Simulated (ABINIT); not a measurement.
# Pairing of oppositely charged defects on the B and As sites of cubic BAs

Boron arsenide is of interest as a semiconductor that conducts heat very well, and charged point defects disturb both its charge carriers and its heat flow. A donor and an acceptor that sit side by side scatter carriers more like a dipole than like two separate charges, and a mobile defect held by a fixed one no longer diffuses freely. We therefore ask what share of such defects is paired in equilibrium, and whether counting only nearest neighbours is enough.

No particular defects are meant. One partner is fixed on a B site, the other moves over the As sites, and their effective charges are $+e$ and $-e$ in either order.

## From Coulomb's law to the paired share

**Binding.** We treat the crystal as a continuum with static dielectric constant $\varepsilon$. The work needed to separate the partners from distance $r$ to infinity is

$$E(r)=\int_r^\infty \frac{e^2}{4\pi\varepsilon_0\varepsilon r'^2}\,dr'=\frac{e^2}{4\pi\varepsilon_0\varepsilon r}.$$

This leaves out strain, chemical bonding and the change of vibrations on pairing.

**Mass action.** Let $[A]$ and $[B]$ be the concentrations of unpaired fixed and mobile defects, and $N_0$ the density of As sites. For a dilute mobile species with chemical potential $\mu$, measured from the energy of an isolated defect, the ratio of occupied to empty sites far from any partner is

$$e^{\mu/k_BT}=\frac{[B]}{N_0}.$$

On a site in shell $i$ around a fixed defect the energy is lower by $E_i$, so the ratio is larger by $e^{E_i/k_BT}$. If each fixed defect holds at most one partner, summing over the $z_i$ sites of each shell gives

$$\frac{[AB]}{[A]}=\frac{[B]}{N_0}\sum_i z_i e^{E_i/k_BT},\qquad K=\frac{[AB]}{[A][B]}=\frac{1}{N_0}\sum_i z_i e^{E_i/k_BT}.$$

**Paired share.** With equal totals $c$ and paired share $p$, we have $[AB]=pc$ and $[A]=[B]=(1-p)c$. Hence

$$\frac{p}{(1-p)^2}=Kc,\qquad Kc\,p^2-(2Kc+1)\,p+Kc=0.$$

The other root exceeds one, so we take the smaller. With $s=\sqrt{1+4Kc}$ it is

$$p=\frac{2Kc+1-s}{2Kc}=\frac{(s-1)^2}{s^2-1}=\frac{s-1}{s+1}=1-\frac{2}{1+\sqrt{1+4Kc}}.$$

For small $Kc$ this tends to $Kc$, and for large $Kc$ it tends to one, as it must.

**Where a pair ends.** If the shells are smeared into a continuum, the contribution to $K$ per unit distance is $4\pi r^2e^{E(r)/k_BT}$. Setting the derivative of its logarithm to zero,

$$\frac{2}{r}-\frac{e^2}{4\pi\varepsilon_0\varepsilon k_BT\,r^2}=0,\qquad r_B=\frac{e^2}{8\pi\varepsilon_0\varepsilon k_BT}.$$

The slope is negative at smaller $r$ and positive at larger $r$, so this is a minimum. At this Bjerrum distance the binding is $2k_BT$. It is a convenient border between paired and free, not a physical boundary.

## The numbers for BAs

The dielectric constant and the cell are computed values; starting structures of one or more of the runs came from the Crystallography Open Database. In this cubic crystal the geometric mean of the dielectric constant is simply its single value.

| quantity | symbol | value | unit | origin |
| --- | --- | --- | --- | --- |
| static dielectric constant (geometric mean) | $\varepsilon$ | 10.09 | – | computed [1] |
| distance to the nearest As sites | $d_1$ | 2.044 | Å | from the cell |
| number of these sites | $z_1$ | 4 | – | from the cell |
| density of As sites | $N_0$ | 3.81×10²² | cm⁻³ | from the cell |
| concentration of each partner | $c$ | 1.00×10¹⁸ | cm⁻³ | chosen condition |
| temperature | $T$ | 1020 | K | chosen condition |

[1] Computed: ABINIT 10.8.3, DFT LDA, scalar-relativistic, plane waves, HGH norm-conserving pseudopotentials.

Constants: $e^2/4\pi\varepsilon_0$ = 14.4 eV Å; $k_B$ = 8.6173×10⁻⁵ eV/K.

The binding in the nearest shell and the thermal energy are

$$E_1=\frac{e^2/4\pi\varepsilon_0}{\varepsilon d_1}=\frac{14.4\ \text{eV Å}}{10.09\times2.044\ \text{Å}}=0.6982\ \text{eV},$$

$$k_BT=8.6173\times10^{-5}\ \text{eV/K}\times1020\ \text{K}=0.08790\ \text{eV}.$$

The association constant of this shell is

$$K_1=\frac{z_1}{N_0}e^{E_1/k_BT}=\frac{4}{3.81\times10^{22}\ \text{cm}^{-3}}\exp\!\left(\frac{0.6982}{0.08790}\right)=2.96\times10^{-19}\ \text{cm}^3.$$

With $c=1.00\times10^{18}\ \text{cm}^{-3}$ we get $K_1c=0.296$, and

$$p_1=1-\frac{2}{1+\sqrt{1+4\times0.296}}=1-\frac{2}{1+1.478}=0.193.$$

Half pairing, $p=1/2$, requires $Kc=2$. Solving $K_1c=2$ for the temperature gives

$$T_{1/2}=\frac{E_1}{k_B\ln(2N_0/z_1c)}=\frac{0.6982\ \text{eV}}{8.6173\times10^{-5}\ \text{eV/K}\times\ln 19050}=822\ \text{K}.$$

The crystal reaches this share on cooling only if the mobile partner still moves at that temperature. Otherwise the distribution is frozen in from a higher one.

For the wider count we need the border:

$$r_B=\frac{14.4\ \text{eV Å}}{2\times10.09\times0.08790\ \text{eV}}=8.12\ \text{Å}.$$

Six shells of As sites lie inside it.

First shells (from the lattice of the cell):

| r (Å) | sites | E (eV) | z exp(E/kT) |
| --- | --- | --- | --- |
| 2.04 | 4 | 0.700 | 11400 |
| 3.91 | 12 | 0.365 | 763 |
| 5.14 | 12 | 0.278 | 282 |
| 6.13 | 16 | 0.233 | 226 |
| 6.98 | 24 | 0.204 | 246 |
| 7.74 | 12 | 0.184 | 97.8 |

The first row uses the distance rounded to 2.04 Å, which raises its weight by one to two per cent. To form the full sum we therefore keep $K_1$ from above and add the other five rows. Their weights total about 1600; divided by $N_0$, this adds about $4.2\times10^{-20}\ \text{cm}^3$.

| quantity | model | reference value | unit | model less reference |
| --- | --- | --- | --- | --- |
| association constant | 2.96×10⁻¹⁹ | 3.38×10⁻¹⁹ (a) | cm³ | −4.20×10⁻²⁰ (−12.4 %) |
| paired share | 0.193 | 0.211 (a) | – | −0.018 (−8.5 %) |

(a) Sum over all lattice sites inside the Bjerrum distance.

About a fifth of the defects are paired by either count. The nearest shell alone misses 12.4 % of the association constant and 8.5 % of the paired share, so within this model it is enough for an estimate good to about a tenth of the share. The reference is the same model with more shells, so the comparison tests only the truncation. The exact border matters little: the next shell, 24 sites just outside $r_B$, would add little more than one per cent to $K$.

## What limits the accuracy

The limiting input is the binding energy at contact. Since $K_1\propto e^{E_1/k_BT}$, a shift of 0.1 eV changes $K_1$ by a factor of about three, and the paired share then lies near 0.4 or below 0.1. Shifts of tenths of an eV are to be expected, because a macroscopic $\varepsilon$ is only a guide at one bond length. Incomplete screening there strengthens the attraction, while strain and bonding can act either way and depend on the defects chosen.

The value of $\varepsilon$ itself matters less, though more than the outer shells. From $E_1\propto1/\varepsilon$,

$$\frac{d\ln K_1}{d\ln\varepsilon}=-\frac{E_1}{k_BT}\approx-8.$$

The LDA usually overestimates the electronic response of such semiconductors. An excess of 5 %, taken as a rough size, would make $K_1$ too small by roughly a third.

Screening by free carriers and other ions works in the opposite direction. It replaces $1/r$ by $e^{-r/\lambda}/r\approx1/r-1/\lambda$ for $r\ll\lambda$, so all the inner shells, including the nearest, lose nearly the same energy. If only the mobile defects screen, at density $c$, then $\lambda=\sqrt{\varepsilon_0\varepsilon k_BT/(e^2c)}$ is roughly 70 Å. The loss is then about 0.02 eV, which lowers $K$ by about a fifth; free carriers would add to this.

The estimate of one fifth thus holds for two point charges in a continuum. For a real pair of defects in BAs, the contact energy has to be calculated for that pair before the share can be trusted to better than a factor of a few.

Wall times in the study that this comes from, which may hold more runs than are used here (ABINIT, LDA, BAs, 2 atoms, k-mesh 8×8×8), on shared hosts:

| run | cutoff | hardware | wall time |
| --- | --- | --- | --- |
| relax cell and atoms | 49 Ha | 4 MPI ranks of Arm Neoverse V2 | 18 s |
| zone-centre analysis | 40 Ha | 1 thread of Arm Neoverse V2 | 0.49 s |

Each time is that of one step. Some steps read the files of earlier runs, which need not all be listed here.
